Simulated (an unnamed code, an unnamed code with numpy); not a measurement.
# Band extrema and thermoelectric coefficients of La2O3, part 2 of 3

How do electrons and holes move in La2O3? Find the band edges, their curvature and the transport coefficients against doping.

unnamed code; DFT PBEsol, scalar-relativistic, plane waves, PAW; PAW set soft_1.

So far, gap on the ground-state mesh (eV): step 2 (a first look on a coarse mesh) 1.46; step 3 (relaxing cell and atoms, k-mesh 6×6×8, smearing width 0.02 eV) 1.39.

**4. Tighter thresholds**

The runs that follow take small differences, which need a base closer to rest than an ordinary relaxation gives.

The input, input.yaml:

```yaml
crystal:
  lattice:
    - [6.3033262666, 0.0, 0.0]
    - [-3.1516631333, 5.4588406752, 0.0]
    - [0.0, 0.0, 3.2520303024]
  atoms:
    - { symbol: La, position: [0.3333333333, 0.6666666667, 0.5] }
    - { symbol: La, position: [0.6666666667, 0.3333333333, 0.5] }
    - { symbol: O, position: [0.4997111617, 0.4997111617, 0.0] }
    - { symbol: O, position: [0.0, 0.5002888383, 0.0] }
    - { symbol: O, position: [0.5002888383, 0.0, 0.0] }
kpoints:
  mp_grid: { grid: [6, 6, 8] }
hamiltonian:
  xc: pbesol
  pseudopotentials: { kind: paw, paw: { folder: soft_1 }, xc_functional: pbe }
scf:
  occupations: { method: fixed }
output:
  forces: true
  stress: true
  eigenvalues: true
basis:
  ecutwfc: 600.0
relax:
  adjacent_minimum: "off"
  f_tol: 0.001
  max_steps: 60
  cell: { stress_tol: 0.01 }
```

The run is started by

```bash
$ dft run input.yaml --threads 4 --pin off --max-ram 16384MiB --backend cpu --events-out ev --progress --plain --runs-dir out
```

Numbers of over 12 decimals in the logs are rounded to 6 here.

Log:

```text
[...]
Crystal: 5 atoms, lattice volume = 111.899 Å³
Basis set: ecut = 600 eV, 3721 PW (Γ), exchange–correlation on 108×108×54 points (8 copies of the dense FFT grid, shifted against one another)
Bands: 25, of which v1, the nominal top of the filled ones, is band 20 counted from 1 (19 counted from 0)
Symmetry: 12 space group operations
[...]
cell:  # Å, volume = 111.8951 Å³
    - [6.303141, 0, 0]
    - [-3.151570, 5.458680, 0]
    - [0, 0, 3.252118]
  atoms:
    - { symbol: La, position: [0.333333, 0.666667, 0.500000] }
    - { symbol: La, position: [0.666667, 0.333333, 0.500000] }
    - { symbol: O, position: [0.500000, 0.500000, 0] }
    - { symbol: O, position: [-5.551115123125783e-17, 0.500000, 0] }
    - { symbol: O, position: [0.500000, 0, 0] }
[key lines of the parts left out:]
SCF converged after 6 iterations
Free energy (F): -14013.890068 eV
Fermi energy:    6.026295 eV
P = ⅓ Tr σ = 0.0001 GPa (0.001 kbar)
```

Run time: 22 s. Hardware: 4 threads of Arm Neoverse V2, shared host; peak memory 0.55 GiB.

Little changed from the start: no atom moved by 0.005 Å and no cell edge by 0.1 %.

This step gave:

| Item | Value |
| --- | --- |
| pressure | 8.80e-5 GPa |

**5. Bands over the whole zone**

A mesh of 12×12×16 points at fixed density shows where the extrema lie and feeds the interpolation.

The input, input.yaml:

```yaml
crystal:
  lattice:
    - [6.3031408009, 0.0, 0.0]
    - [-3.1515704005, 5.4586800572, 0.0]
    - [0.0, 0.0, 3.2521184981]
  atoms:
    - { symbol: La, position: [0.3333333333, 0.6666666667, 0.5] }
    - { symbol: La, position: [0.6666666667, 0.3333333333, 0.5] }
    - { symbol: O, position: [0.4999999237, 0.4999999237, 0.0] }
    - { symbol: O, position: [0.0, 0.5000000763, 0.0] }
    - { symbol: O, position: [0.5000000763, 0.0, 0.0] }
kpoints:
  mp_grid: { grid: [6, 6, 8] }
  band_path:
    path:
      - [[0.0, 0.0, 0.0], [0.5, 0.0, 0.0], [0.33333333, 0.33333333, 0.0], [0.0, 0.0, 0.0], [0.0, 0.0, 0.5], [0.5, 0.0, 0.5], [0.33333333, 0.33333333, 0.5], [0.0, 0.0, 0.5]]
      - [[0.5, 0.0, 0.5], [0.5, 0.0, 0.0]]
      - [[0.33333333, 0.33333333, 0.5], [0.33333333, 0.33333333, 0.0]]
    npoints: 8
hamiltonian:
  xc: pbesol
  pseudopotentials: { kind: paw, paw: { folder: soft_1 }, xc_functional: pbe }
scf:
  occupations: { method: gaussian, width: 0.01 }
  n_extra_bands: 11
output:
  eigenvalues: true
  boltztrap: { nscf_kmesh: [12, 12, 16] }
basis:
  ecutwfc: 600.0
checkpoint:
  read: start.run
  write: ck
  compress: false
  write_wavefunctions: false
  write_every: 100000
```

Log:

```text
Warning: checkpoint.read: basis.xc_grid differs: saved 2, current 1 (points along each axis for each point of the dense box; where the key is left out runs that use forces, runs that use the stress, dielectric runs by a finite field, finite-displacement phonons, runs of phonons.displacement_patterns under a GGA or a meta-GGA, phonons by method: dfpt, dielectric runs by the response, runs on support functions, runs on [...]
[...]
Crystal: 5 atoms, lattice volume = 111.895 Å³
Basis set: ecut = 600 eV, 3721 PW (Γ)
Bands: 31, of which v1, the nominal top of the filled ones, is band 20 counted from 1 (19 counted from 0)
Symmetry: 24 space group operations
[...]
k-points: 35 of 288
[...]
SCF iter   2: F=-14013.890212 eV  HF=-14013.890212 eV  |F-HF|=1.03e-8  |Δ(HF+E_count)|=   2.46e-7  Δρ=1.63e-6  dr2=4.50e-9  ethr=2.11e-11  ⟨swp⟩=6.7  Hψ=4142  notcnv=0
SCF 1 converged in 2 iterations: F = -14013.890212 eV  dr2 = 4.50e-9
[...]
NSCF: frozen V_eff on 75 k-points
[...]
SCF converged after 2 iterations
Free energy (F): -14013.890212 eV
[...]
Internal energy: -14013.890212 eV  (E = F + TS)
E sigma→0 (E₀):  -14013.890212 eV
Fermi energy:    6.721905 eV
[...]
--- Band table (eV; the first three rows and the last of 35) ---
  k-point 0: bands = [... 16 lower, 4.9291, 4.9291, 5.1666, 5.4746, 7.4176, 9.4178, 9.9030, 9.9030, ... 7 higher]
  k-point 1: bands = [... 16 lower, 4.5923, 4.5923, 5.0708, 5.2222, 7.8775, 9.6458, 10.0295, 10.0295, ... 7 higher]
  k-point 2: bands = [... 16 lower, 4.3488, 4.3488, 4.5839, 5.3630, 8.8890, 10.0795, 10.2554, 10.2554, ... 7 higher]
  k-point 34: bands = [... 16 lower, 4.1654, 4.2604, 5.1984, 5.1984, 10.3321, 10.3321, 10.4137, 10.4137, ... 7 higher]
```

It took 12 s on 4 threads; peak memory 0.73 GiB.

Numbers from this step:

```
free energy                  : -14013.8902 eV
gap on the ground-state mesh : 1.391 eV
```

The electronic bands at the labelled points (eV, zero at the Fermi level of the run; v1 is the highest filled band, c1 the lowest empty one):

| point | v4 | v3 | v2 | v1 | c1 | c2 | c3 | c4 |
| --- | --- | --- | --- | --- | --- | --- | --- | --- |
| Γ | -1.79 | -1.79 | -1.55 | -1.25 | 0.70 | 2.70 | 3.18 | 3.18 |
| halfway | -2.15 | -1.82 | -1.71 | -1.50 | 1.12 | 2.99 | 3.15 | 3.32 |
| M | -2.45 | -2.03 | -1.88 | -1.74 | 1.81 | 2.67 | 3.45 | 3.57 |
| halfway | -2.38 | -2.05 | -1.96 | -1.77 | 1.95 | 2.60 | 3.42 | 3.62 |
| K | -2.19 | -2.17 | -2.17 | -1.79 | 2.31 | 2.31 | 3.41 | 3.72 |
| halfway | -2.26 | -1.79 | -1.78 | -1.58 | 1.25 | 3.04 | 3.11 | 3.38 |
| Γ | -1.79 | -1.79 | -1.55 | -1.25 | 0.70 | 2.70 | 3.18 | 3.18 |
| halfway | -2.37 | -2.37 | -2.14 | -1.36 | 2.17 | 3.36 | 3.53 | 3.53 |
| A | -2.03 | -2.03 | -1.14 | -0.70 | 3.52 | 3.58 | 3.61 | 3.67 |
| halfway | -2.15 | -2.09 | -1.34 | -1.06 | 3.52 | 3.55 | 3.63 | 3.66 |
| L | -2.40 | -2.21 | -1.50 | -1.42 | 3.58 | 3.63 | 3.65 | 3.65 |
| halfway | -2.43 | -2.30 | -1.52 | -1.46 | 3.59 | 3.63 | 3.66 | 3.70 |
| H | -2.56 | -2.46 | -1.52 | -1.52 | 3.61 | 3.61 | 3.69 | 3.69 |
| halfway | -2.19 | -2.13 | -1.39 | -1.16 | 3.54 | 3.56 | 3.65 | 3.66 |
| A | -2.03 | -2.03 | -1.14 | -0.70 | 3.52 | 3.58 | 3.61 | 3.67 |
| jump to L | -2.40 | -2.21 | -1.50 | -1.42 | 3.58 | 3.63 | 3.65 | 3.65 |
| halfway | -1.82 | -1.77 | -1.77 | -1.67 | 2.89 | 3.26 | 3.66 | 3.71 |
| M | -2.45 | -2.03 | -1.88 | -1.74 | 1.81 | 2.67 | 3.45 | 3.57 |
| jump to H | -2.56 | -2.46 | -1.52 | -1.52 | 3.61 | 3.61 | 3.69 | 3.69 |
| halfway | -2.02 | -1.96 | -1.64 | -1.64 | 3.12 | 3.12 | 3.57 | 3.81 |
| K | -2.19 | -2.17 | -2.17 | -1.79 | 2.31 | 2.31 | 3.41 | 3.72 |

The path shows an indirect gap of 1.39 eV (valence top at A, conduction bottom at Γ). The least direct gap is 1.94 eV.

**6. Curvature at the band edges**

Central differences along 13 directions give the curvature at each extremum. Two step lengths are used, which the caption names.

input.yaml, the sections that differ from step 5:

```yaml
kpoints:
  mp_grid: { grid: [6, 6, 8] }
output:
  eigenvalues: true
  eigenstates:
    kpoints:
      - [0.0, 0.0, 0.0]
      - [0.008025408, -0.004012704, 0.0]
      - [0.0, 0.006950207, 0.0]
      - [0.0, 0.0, 0.004140726]
      - [0.005674821, 0.002077128, 0.0]
      - [0.005674821, -0.007751949, 0.0]
      - [0.005674821, -0.00283741, 0.002927935]
      - [0.005674821, -0.00283741, -0.002927935]
      [... 151 more points cut here ...]
# crystal, hamiltonian, scf, basis, checkpoint: as in step 5
```

Log:

```text
[...]
Crystal: 5 atoms, lattice volume = 111.895 Å³
Basis set: ecut = 600 eV, 3721 PW (Γ)
Bands: 31, of which v1, the nominal top of the filled ones, is band 20 counted from 1 (19 counted from 0)
Symmetry: 24 space group operations
[...]
k-points: 35 of 288
[...]
SCF iter   2: F=-14013.890212 eV  HF=-14013.890212 eV  |F-HF|=1.03e-8  |Δ(HF+E_count)|=   2.46e-7  Δρ=1.63e-6  dr2=4.50e-9  ethr=2.11e-11  ⟨swp⟩=6.7  Hψ=4142  notcnv=0
SCF 1 converged in 2 iterations: F = -14013.890212 eV  dr2 = 4.50e-9
[...]
SCF converged after 2 iterations
Free energy (F): -14013.890212 eV
[...]
Internal energy: -14013.890212 eV  (E = F + TS)
E sigma→0 (E₀):  -14013.890212 eV
Fermi energy:    6.721905 eV
[...]
--- Band table (eV; the first three rows and the last of 35) ---
  k-point 0: bands = [... 16 lower, 4.9291, 4.9291, 5.1666, 5.4746, 7.4176, 9.4178, 9.9030, 9.9030, ... 7 higher]
  k-point 1: bands = [... 16 lower, 4.5923, 4.5923, 5.0708, 5.2222, 7.8775, 9.6458, 10.0295, 10.0295, ... 7 higher]
  k-point 2: bands = [... 16 lower, 4.3488, 4.3488, 4.5839, 5.3630, 8.8890, 10.0795, 10.2554, 10.2554, ... 7 higher]
  k-point 34: bands = [... 16 lower, 4.1654, 4.2604, 5.1984, 5.1984, 10.3321, 10.3321, 10.4137, 10.4137, ... 7 higher]
```

Wall time 9.3 s (4 threads); peak memory 0.72 GiB; 36 s of CPU time.

Numbers from this step:

```
gap                             : 1.391 eV
least direct gap at the extrema : 1.943 eV
```

Principal masses from central differences at 0.008 and 0.03 1/Å; none where several bands meet, where no mass tensor could be fitted or where the gap at the point is too small for a parabola. Band extrema:

| band | point | k1 | k2 | k3 | valleys in the zone | degeneracy | E - E_VBM (eV) | direct gap there (eV) | m1 (m_e) | m2 (m_e) | m3 (m_e) | DOS mass of one valley (m_e) | conductivity mass (m_e) | non-parabolicity (1/eV) |
| --- | --- | --- | --- | --- | --- | --- | --- | --- | --- | --- | --- | --- | --- | --- |
| conduction | Γ | 0 | 0 | 0 | 1 | 1 | 1.391 | 1.943 | 0.444 | 0.685 | 0.685 | 0.593 | 0.58 | - |
| valence | A | 0 | 0 | -0.5 | 1 | 1 | 0 | 4.219 | 0.594 | 0.699 | 0.699 | 0.662 | 0.66 | - |
| valence | Γ | 0 | 0 | 0 | 1 | 1 | -0.5517 | 1.943 | 0.489 | 1.13 | 1.13 | 0.855 | 0.786 | - |

Cartesian directions of the cell. Directional masses, by row:

| band | point | branch from the edge | offset from the edge (eV) | m along 100 (m_e) | m along 010 (m_e) | m along 001 (m_e) | m along 110 (m_e) | m along 101 (m_e) | m along 011 (m_e) | m along 111 (m_e) |
| --- | --- | --- | --- | --- | --- | --- | --- | --- | --- | --- |
| conduction | Γ | 1 | 0 | 0.685 | 0.685 | 0.444 | 0.685 | 0.539 | 0.539 | 0.58 |
| valence | A | 1 | 0 | 0.698 | 0.698 | 0.593 | 0.698 | 0.642 | 0.642 | 0.66 |
| valence | Γ | 1 | 0 | 1.13 | 1.13 | 0.486 | 1.13 | 0.684 | 0.684 | 0.788 |

Band alignment, in eV, zero at the valence-band maximum:

|  | energy (eV) |
| --- | --- |
| conduction Γ | 1.39 |
| valence A | 0.00 |
| valence Γ | -0.55 |

The refined gap is 1.391 eV, within a few meV of the value on the ground-state mesh. Spin–orbit coupling is left out, and with these heavy atoms it can move the edges and change the masses.

**7. Transport from the interpolated bands**

Boltzmann transport with one relaxation time: doping only moves the chemical potential, and τ drops out of the Seebeck and Hall coefficients.

This step: DFT PBEsol, scalar-relativistic, plane waves, PAW; PAW set soft_1 (unnamed code with numpy post-processing).

This step gave:

- hole density-of-states mass at 300 K: 0.704 m_e, all valleys
- electron density-of-states mass at 300 K: 0.599 m_e, all valleys; rough where light
- gap used: 1.391 eV

(Part 2 of 3 ends here.)

[Launcher and loader lines and one remark on files are left out of these logs.]

[Logs are printed without paths, hosts, clocks, repeated set-up lines and the standing remarks that a program may print on its own settings, such as how far it seeks lower states.]

[Hosts, paths, dates, database ids (printed as entryN), source tags and the programs' standing remarks are cut or masked in the printed files.]
